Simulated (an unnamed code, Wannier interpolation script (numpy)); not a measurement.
# CdAu: Hall response under strain

Aim: follow the Hall conductivities of CdAu as the cell is strained.

Method: PBE, plane waves, spinors with spin–orbit coupling; Wannier interpolation on the unnamed code's states.

## Step 1: The starting structure

Symmetry: P-6m2, No. 187, hexagonal system. Conventional cell: a = 3.090 Å, b = 3.090 Å, c = 4.601 Å, α = 90.00°, β = 90.00°, γ = 120.00°. Nearest to Cd lie 6 Au at 2.91 Å and 6 Cd at 3.09 Å. Nearest to Au lie 6 Cd at 2.91 Å and 6 Au at 3.09 Å. Farther neighbours are not listed.

The cell is taken from the Materials Project. The cell comes from a database of computed structures and need not be a phase that has been made.

## Step 2: SCF on spinors, the unnamed code

Without spin–orbit coupling the spin Hall conductivity of a non-magnetic crystal vanishes, so the run uses two-component states. It also sets the energy scale for the windows of the Wannier step. A path through the zone is solved too, as a test for the model.

Input file input.yaml:

```yaml
crystal:
  lattice:
    - [3.0903320757, 0.0, 0.0]
    - [-1.5451660378, 2.6763060837, 0.0]
    - [0.0, 0.0, 4.60128205]
  atoms:
    - { symbol: Cd, position: [0.0, 0.0, 0.0] }
    - { symbol: Au, position: [0.33333333, 0.66666667, 0.5] }
kpoints:
  mp_grid: { grid: [8, 8, 5] }
  band_path:
    path:
      - [0.0, 0.0, 0.0]
      - [0.5, 0.0, 0.0]
      - [0.3333333333, 0.3333333333, 0.0]
      - [0.0, 0.0, 0.0]
      - [0.0, 0.0, 0.5]
      - [0.5, 0.0, 0.5]
    npoints: 15
scf:
  occupations: { method: fermi_dirac, width: 0.05 }
  n_extra_bands: 15
  max_iter: 120
hamiltonian:
  xc: pbe
magnetization:
  noncollinear: true
  spin_orbit: true
output:
  write_bands: true
  eigenvalues: true
checkpoint:
  write: ck
```

Launch:

```bash
> dft run input.yaml --threads 4 --pin off --max-ram 9216MiB --backend cpu --events-out ev --progress --plain --runs-dir out
```

Numbers of over 12 decimals in the logs are rounded to 6 here.

What it wrote:

```text
scf.n_extra_bands = 15 over 39 filled bands (N_el = 39.0): the run solves 54 bands
Engine: dft, x86_64-unknown-linux-gnu
Pseudopotentials: kind: paw_fr
Pseudopotential: Cd, paw_fr, valence charge 20, recommended cutoff 420 eV (normal), Cd.paw#standard-fr
Pseudopotential: Au, paw_fr, valence charge 19, recommended cutoff 420 eV (normal), Au.paw#standard-fr
Functional definition: PBE
[...]
k-point 0: bands = [... 35 lower, 13.9616, 14.6465, 14.6465, 16.3704, 16.3704, 19.5660, 19.5660, 30.5897, ... 11 higher]
  k-point 1: bands = [... 35 lower, 13.8633, 14.6050, 14.6717, 14.7330, 14.7330, 21.9976, 21.9976, 30.3993, ... 11 higher]
  k-point 2: bands = [... 35 lower, 13.8876, 14.1614, 14.1614, 14.6012, 14.6438, 25.8968, 25.8968, 29.8756, ... 11 higher]
  k-point 29: bands = [... 35 lower, 14.1447, 17.6132, 17.7125, 18.8354, 18.9940, 19.4929, 19.7079, 20.7187, ... 11 higher]
[key lines of the parts left out:]
SCF converged after 10 iterations
Magnetization: |M| = 0.0000 μB,  M = (+0.0000, +0.0000, +0.0000) μB
Free energy (F): -21444.141133 eV
Fermi energy:    17.534643 eV
```

The job ended after 8.6 s (4 threads of Intel Xeon Platinum 8375C at 2.90GHz (Ice Lake), shared host; peak memory 0.72 GiB; 27 s of CPU time).

Numbers from this step:

- Fermi energy: 17.53 eV

The run, held to time reversal, converged; its Fermi energy lies at 17.53 eV on this program's zero.

## Step 3: Overlaps and projections

The dense sums are done on a tight-binding model made from this coarse mesh. The frozen window covers the Fermi energy, where the model has to be best; the outer window reaches high to give the trial orbitals states to project on.

Trial orbitals: Cd 5s, Cd 5p, Cd 4d, Au 6s, Au 6p and Au 5d (36 spinor functions). The windows are counted from the Fermi energy of the run before: outer to 34.9 eV above it, frozen to 3.0 eV.

input.yaml, the sections that differ from step 2:

```yaml
kpoints:
  mp_grid: { grid: [8, 8, 5] }
checkpoint:
  read: ck
output:
  wannier:
    kmesh: [5, 5, 3]
    projections:
      - { species: Cd, l: s, shell: 5 }
      - { species: Cd, l: p, shell: 5 }
      - { species: Cd, l: d, shell: 4 }
      - { species: Au, l: s, shell: 6 }
      - { species: Au, l: p, shell: 6 }
      - { species: Au, l: d, shell: 5 }
    seedname: w
    disentanglement: { window: [7.61, 52.44], frozen_window: [7.61, 20.53] }
# crystal, scf, hamiltonian, magnetization: as in step 2
```

What it wrote:

```text
Cd: the file doesn't list 5p, so it is added from the neutral free atom; the dataset's partial waves leave at most 1.4e-2 of an orbital's norm unspanned inside its sphere
Au: the file doesn't list 6p, so it is added from the neutral free atom; the dataset's partial waves leave at most 1.8e-2 of an orbital's norm unspanned inside its sphere
[...]
Crystal: 2 atoms, lattice volume = 38.056 Å³
[...]
k-point 0: bands = [... 35 lower, 13.9616, 14.6465, 14.6465, 16.3704, 16.3704, 19.5660, 19.5660, 30.5897, ... 11 higher]
  k-point 1: bands = [... 35 lower, 13.8633, 14.6050, 14.6717, 14.7330, 14.7330, 21.9976, 21.9976, 30.3993, ... 11 higher]
  k-point 2: bands = [... 35 lower, 13.8876, 14.1615, 14.1615, 14.6012, 14.6438, 25.8968, 25.8968, 29.8756, ... 11 higher]
  k-point 29: bands = [... 35 lower, 14.1447, 17.6132, 17.7125, 18.8355, 18.9940, 19.4929, 19.7079, 20.7187, ... 11 higher]
[key lines of the parts left out:]
SCF converged after 3 iterations
Magnetization: |M| = 0.0000 μB,  M = (+0.0000, +0.0000, +0.0000) μB
Free energy (F): -21444.141133 eV
Fermi energy:    17.534644 eV
```

The job ended after 13 s (4 threads; peak memory 0.97 GiB; 41 s of CPU time).

The run wrote the overlaps, projections and energies for the next step.

## Step 4: Sums over the zone

Now the model is summed over the zone. Several meshes show the convergence; the finer ones use the symmetry of the state to skip equivalent points.

A script picks the subspace from the projections, lowers the spread by a short descent, and takes spin and orbital operators from the orthonormalised projections. Pairs of states closer than 0.02 eV are damped in the spin and orbital sums (the key broadening serves the optics alone). Meshes are rounded to multiples of the Wannier mesh, and the results are averaged over the point group, which imposes its zeros and equalities. The tops of the windows are set anew from the energies on the Wannier mesh. 

Input file berry.in:

```
seed = w
model = projections
fermi_energy = 17.53464
temperature = 300
threads = 4
electrons = 23
meshes = 25 25 15  50 50 30  75 75 45
reduce_mesh = true
outer_window = 7.61 52.32
frozen_window = 7.61 20.53
subspace_iterations = 15
spread_steps = 150
start = atomic
broadening = 0.05
plane = -0.0 -0.5 -0.5  0 1 0  0 0 1
plane_points = 61
node_window = 0.2
node_mesh = 14
bands_file = bands.tsv
path = 0 0 0  0.5 0 0  0.33333333 0.33333333 0  0 0 0  0 0 0.5  0.5 0 0.5
check_window = 1.5
```

Launch:

```bash
> python berry.py berry.in
```

What it wrote:

```text
Wannier interpolation of Berry-phase quantities

 bands 89, functions 36, k-points 75 (5 5 3), neighbours 8
 states in the outer window: 68 to 72; frozen: 24 to 26
 subspace: Omega_I = 26.4903 A^2 after 15 iterations; least singular value of the projections 1.14e-01; spread descent 150 steps; share on the trial orbitals 0.9903
 total spread 33.9184 A^2
   n      centre (A)                     spread (A^2)
   1   -0.6656    0.3465   -0.0620     1.0858
   2    0.6468    0.3796   -0.0684     1.0930
   3   -0.0128    0.1164    0.5666     1.1070
   4    0.0218    0.1049    0.5690     1.1185
   5    0.6528    0.3770   -0.0478     1.0618
   6   -0.6578    0.3665   -0.0414     1.0652
[...]
sums are averaged over 24 operations of the point group (12 with time reversal)
 Fermi level of the model for 23 electrons at 300 K: 17.4888 eV (-46 meV from the typed one)

 bands on the path within 1.5 eV of the Fermi level: miss against the run's own, r.m.s. 82.0 meV, largest 356 meV (227 levels)
 model ready after 23 s

 anomalous Hall conductivity at the Fermi level (S/cm)
   mesh            T = 0: yz          zx          xy    |  T: yz          zx          xy       seconds   points summed
   25   25   15          0.0         0.0         0.0  |         0.0         0.0         0.0       6.9      9375
   50   50   30          0.0         0.0         0.0  |         0.0         0.0         0.0       4.7      6300
   75   75   45          0.0         0.0         0.0  |         0.0         0.0         0.0      10.7     16200
 mesh 25 25 15: spin Hall z:xy x:yz y:zx     564.4     244.9     117.5; orbital    -313.1    -910.6    -923.0; Nernst   0.000   0.000   0.000
 mesh 50 50 30: spin Hall z:xy x:yz y:zx     568.0     248.8      52.2; orbital    -297.0    -902.8    -956.2; Nernst   0.000   0.000   0.000
 mesh 75 75 45: spin Hall z:xy x:yz y:zx     609.0     194.2     106.3; orbital    -288.1    -917.8    -950.0; Nernst   0.000   0.000   0.000
 largest part removed by the averaging on the shifted mesh 25 25 15 (noise of model and mesh): ahc 18, shc 80, ohc 44

 at the Fermi level, T = 300 K: states below 22.998, density of states 0.622 /eV a cell
[...]
plasma energies xx yy zz (eV):    7.997    7.997    8.880
[...]
spin Hall conductivity ((hbar/e) S/cm); rows current, columns field
   x         0.0        0.0        0.0
             0.0        0.0      194.2
             0.0     -106.3        0.0
   y         0.0        0.0     -194.2
             0.0        0.0        0.0
           106.3        0.0        0.0
   z         0.0      609.0        0.0
          -609.0        0.0        0.0
             0.0        0.0        0.0
 orbital (atom-centred) Hall conductivity ((hbar/e) S/cm); rows current, columns field
   x         0.0        0.0        0.0
             0.0        0.0     -917.8
             0.0      950.0        0.0
   y         0.0        0.0      917.8
             0.0        0.0        0.0
          -950.0        0.0        0.0
   z         0.0     -288.1        0.0
           288.1        0.0        0.0
             0.0        0.0        0.0
[...]
curvature map on 61 x 61 points: largest |Omega| x y z (A^2)        7.0        1.8        1.1

 touching points of neighbouring bands within 0.2 eV: 0 found (1 s; the search isn't exhaustive)
    k (fractional)              lower band  E-EF (eV)  Chern number

 done after 50 s
```

It took 50 s on 4 threads; peak memory 0.41 GiB; 2 min of CPU time.

The model misses the run's bands near the Fermi energy by more than 50 meV r.m.s. or 400 meV, so its sums are not taken as properties.

Read from the output:

```
least singular value of the projections            : 0.1135
miss along the path near the Fermi energy, r.m.s.  : 0.08195 eV
miss along the path near the Fermi energy, largest : 0.3561 eV
```

## Step 5: Self-consistent run, the unnamed code

The cell is changed (axial strain +0.080, counted from the unstrained cell), and the chain is run anew.

The cell differs from the one that the last finished run ended in (a 3.090 → 2.974 Å, b 3.090 → 2.974 Å, c 4.601 → 4.969 Å).

input.yaml, the sections that differ from step 3:

```yaml
crystal:
  lattice:
    - [2.97367343, 0.0, 0.0]
    - [-1.48683671, 2.57527673, 0.0]
    - [0.0, 0.0, 4.96938461]
  atoms:
    - { symbol: Cd, position: [0.0, 0.0, 0.0] }
    - { symbol: Au, position: [0.33333333, 0.66666667, 0.5] }
kpoints:
  mp_grid: { grid: [8, 8, 4] }
  band_path:
    path:
      - [0.0, 0.0, 0.0]
      - [0.5000000004, 6.0e-10, 0.0]
      - [0.3333333336, 0.3333333336, 0.0]
      - [0.0, 0.0, 0.0]
      - [0.0, 0.0, 0.5]
      - [0.5000000004, 6.0e-10, 0.5]
    npoints: 15
output:
  write_bands: true
  eigenvalues: true
checkpoint:
  write: ck
# scf, hamiltonian, magnetization: as in step 3
```

Launch:

```bash
> dft run input.yaml --threads 4 --pin off --max-ram 9216MiB --backend cpu --events-out ev --progress --plain --runs-dir out
```

What it wrote:

```text
[...]
Crystal: 2 atoms, lattice volume = 38.056 Å³
Basis set: ecut = 420 eV, 725 PW (Γ)
Bands: 54, of which v1, the nominal top of the filled ones, is band 39 counted from 1 (38 counted from 0)
Symmetry: 12 space group operations + 12 with time reversal
[...]
k-points: 30 of 256 (time reversal used)
Projection manifold: j_resolved (fully-relativistic pseudo-atomic orbitals)
[...]
k-point 0: bands = [... 35 lower, 14.1594, 14.9352, 14.9352, 15.5933, 15.5933, 18.0741, 18.0741, 31.3486, ... 11 higher]
  k-point 1: bands = [... 35 lower, 13.8717, 14.4169, 14.4169, 14.9143, 14.9425, 21.0637, 21.0637, 29.9277, ... 11 higher]
  k-point 2: bands = [... 35 lower, 13.8945, 14.3385, 14.3385, 14.9209, 14.9209, 25.1376, 25.1376, 26.0468, ... 11 higher]
  k-point 29: bands = [... 35 lower, 14.2931, 17.9508, 18.0558, 19.5189, 19.6619, 19.9162, 19.9311, 20.2420, ... 11 higher]
[key lines of the parts left out:]
SCF converged after 8 iterations
Magnetization: |M| = 0.0000 μB,  M = (+0.0000, +0.0000, +0.0000) μB
Free energy (F): -21444.130376 eV
Fermi energy:    17.783509 eV
```

Elapsed: 5.2 s, on 4 threads; peak memory 0.72 GiB; 20 s of CPU time.

This step gave:

```yaml
fermi_energy: 17.78 eV
```

The run, held to time reversal, converged; its Fermi energy lies at 17.78 eV on this program's zero.

## Step 6: Overlaps and projections

The Wannier step is made anew for this run.

Trial orbitals: Cd 5s, Cd 5p, Cd 4d, Au 6s, Au 6p and Au 5d (36 spinor functions). The windows are counted from the Fermi energy of the run before: outer to 34.9 eV above it, frozen to 3.0 eV.

input.yaml, the sections that differ from step 5:

```yaml
kpoints:
  mp_grid: { grid: [8, 8, 4] }
checkpoint:
  read: ck
output:
  wannier:
    kmesh: [5, 5, 3]
    projections:
      - { species: Cd, l: s, shell: 5 }
      - { species: Cd, l: p, shell: 5 }
      - { species: Cd, l: d, shell: 4 }
      - { species: Au, l: s, shell: 6 }
      - { species: Au, l: p, shell: 6 }
      - { species: Au, l: d, shell: 5 }
    seedname: w
    disentanglement: { window: [7.37, 52.69], frozen_window: [7.37, 20.78] }
# crystal, scf, hamiltonian, magnetization: as in step 5
```

What it wrote:

```text
[...]
Crystal: 2 atoms, lattice volume = 38.056 Å³
Basis set: ecut = 420 eV, 725 PW (Γ)
Bands: 54, of which v1, the nominal top of the filled ones, is band 39 counted from 1 (38 counted from 0)
Symmetry: 12 space group operations + 12 with time reversal
[...]
k-points: 30 of 256 (time reversal used)
Projection manifold: j_resolved (fully-relativistic pseudo-atomic orbitals)
[...]
k-point 0: bands = [... 35 lower, 14.1593, 14.9352, 14.9352, 15.5932, 15.5932, 18.0741, 18.0741, 31.3486, ... 11 higher]
  k-point 1: bands = [... 35 lower, 13.8717, 14.4169, 14.4169, 14.9143, 14.9424, 21.0636, 21.0636, 29.9277, ... 11 higher]
  k-point 2: bands = [... 35 lower, 13.8945, 14.3384, 14.3384, 14.9209, 14.9209, 25.1376, 25.1376, 26.0468, ... 11 higher]
  k-point 29: bands = [... 35 lower, 14.2931, 17.9508, 18.0558, 19.5189, 19.6619, 19.9162, 19.9311, 20.2420, ... 11 higher]
[key lines of the parts left out:]
SCF converged after 3 iterations
Magnetization: |M| = 0.0000 μB,  M = (+0.0000, +0.0000, +0.0000) μB
Free energy (F): -21444.130376 eV
Fermi energy:    17.783490 eV
```

Run time: 12 s. Hardware: 4 threads; peak memory 0.96 GiB.

The run wrote the overlaps, projections and energies for the next step.

## Step 7: Interpolation on dense meshes

The script again builds its own model from the overlaps and sums it.

Input file berry.in:

```
seed = w
model = projections
fermi_energy = 17.78351
temperature = 300
threads = 4
electrons = 23
meshes = 25 25 15  50 50 30  75 75 45
reduce_mesh = true
outer_window = 7.37 51.96
frozen_window = 7.37 20.78
subspace_iterations = 15
spread_steps = 150
start = atomic
l_leaves_out = 2 5  # p shells of the metals
broadening = 0.1
plane = -0.5 -0.5 -0.0  1 0 0  0 1 0
plane_points = 61
node_window = 0.2
node_mesh = 14
bands_file = bands.tsv
path = 0 0 0  0.5 6e-10 0  0.33333333 0.33333333 0  0 0 0  0 0 0.5  0.5 6e-10 0.5
check_window = 1.5
```

Launch:

```bash
> python berry.py berry.in
```

What it wrote:

```text
Wannier interpolation of Berry-phase quantities

 bands 92, functions 36, k-points 75 (5 5 3), neighbours 8
 states in the outer window: 66 to 75; frozen: 24 to 26
 subspace: Omega_I = 26.7790 A^2 after 15 iterations; least singular value of the projections 1.13e-01; spread descent 150 steps; share on the trial orbitals 0.9911
 total spread 34.6805 A^2
   n      centre (A)                     spread (A^2)
   1   -0.4857    0.4406    0.2352     1.1243
   2   -0.5266    0.4375    0.2019     1.1363
   3   -0.0508    0.3095   -0.4913     1.0401
   4   -0.0226    0.2963   -0.4600     1.0380
   5    0.6518    0.2854    0.1434     1.1466
   6    0.6404    0.3147    0.1466     1.1390
[...]
sums are averaged over 24 operations of the point group (12 with time reversal)
 Fermi level of the model for 23 electrons at 300 K: 17.5735 eV (-210 meV from the typed one)

 bands on the path within 1.5 eV of the Fermi level: miss against the run's own, r.m.s. 61.3 meV, largest 233 meV (292 levels)
 model ready after 22 s

 anomalous Hall conductivity at the Fermi level (S/cm)
   mesh            T = 0: yz          zx          xy    |  T: yz          zx          xy       seconds   points summed
   25   25   15          0.0         0.0         0.0  |         0.0         0.0         0.0       6.5      9375
   50   50   30          0.0         0.0         0.0  |         0.0         0.0         0.0       5.4      6300
   75   75   45          0.0         0.0         0.0  |         0.0         0.0         0.0      11.1     16200
 mesh 25 25 15: spin Hall z:xy x:yz y:zx     135.7     202.3      76.4; orbital     276.9     132.8     441.2; Nernst   0.000   0.000   0.000
 mesh 50 50 30: spin Hall z:xy x:yz y:zx       6.4     218.6     150.0; orbital     272.4     128.5     498.7; Nernst   0.000   0.000   0.000
 mesh 75 75 45: spin Hall z:xy x:yz y:zx      53.6     161.2     126.4; orbital     278.1     122.5     488.4; Nernst   0.000   0.000   0.000
 largest part removed by the averaging on the shifted mesh 25 25 15 (noise of model and mesh): ahc 27, shc 67, ohc 10

 at the Fermi level, T = 300 K: states below 22.998, density of states 0.634 /eV a cell
[...]
plasma energies xx yy zz (eV):    7.679    7.679    8.848
[...]
spin Hall conductivity ((hbar/e) S/cm); rows current, columns field
   x         0.0        0.0        0.0
             0.0        0.0      161.2
             0.0     -126.4        0.0
   y         0.0        0.0     -161.2
             0.0        0.0        0.0
           126.4        0.0        0.0
   z         0.0       53.6        0.0
           -53.6        0.0        0.0
             0.0        0.0        0.0
 orbital (atom-centred) Hall conductivity ((hbar/e) S/cm); rows current, columns field
   x         0.0        0.0        0.0
             0.0        0.0      122.5
             0.0     -488.4        0.0
   y         0.0        0.0     -122.5
             0.0        0.0        0.0
           488.4        0.0        0.0
   z         0.0      278.1        0.0
          -278.1        0.0        0.0
             0.0        0.0        0.0
[...]
curvature map on 61 x 61 points: largest |Omega| x y z (A^2)       27.0      118.5       30.6

 touching points of neighbouring bands within 0.2 eV: 1 found (1 s; the search isn't exhaustive)
    k (fractional)              lower band  E-EF (eV)  Chern number
   0.0244   0.2872  -0.1361       23      -0.131 line or unresolved

 done after 50 s
```

Elapsed: 50 s, on 4 threads; peak memory 0.43 GiB; 2 min of CPU time.

The model misses the run's bands near the Fermi energy by more than 50 meV r.m.s. or 400 meV, so its sums are not taken as properties.

Read from the output:

```
least singular value of the projections            : 0.1130
miss along the path near the Fermi energy, r.m.s.  : 0.06126 eV
miss along the path near the Fermi energy, largest : 0.2326 eV
```

(Part 1 of 2 ends here.)

[Logs and program files are shortened in this print: banners, set-up blocks, solver, clock and traceback lines can be left out without a mark of their own.]

[Logs are printed without paths, hosts, clocks, repeated set-up lines and the standing remarks that a program may print on its own settings, such as how far it seeks lower states.]

[Hosts, paths, dates, database ids (printed as entryN), source tags and the programs' standing remarks are cut or masked in the printed files.]

[Where a cell is said to come from a database of computed structures, the database is the Materials Project.]

[Lattice constants of own cells that a recipe calls measured were typed without a cited source.]
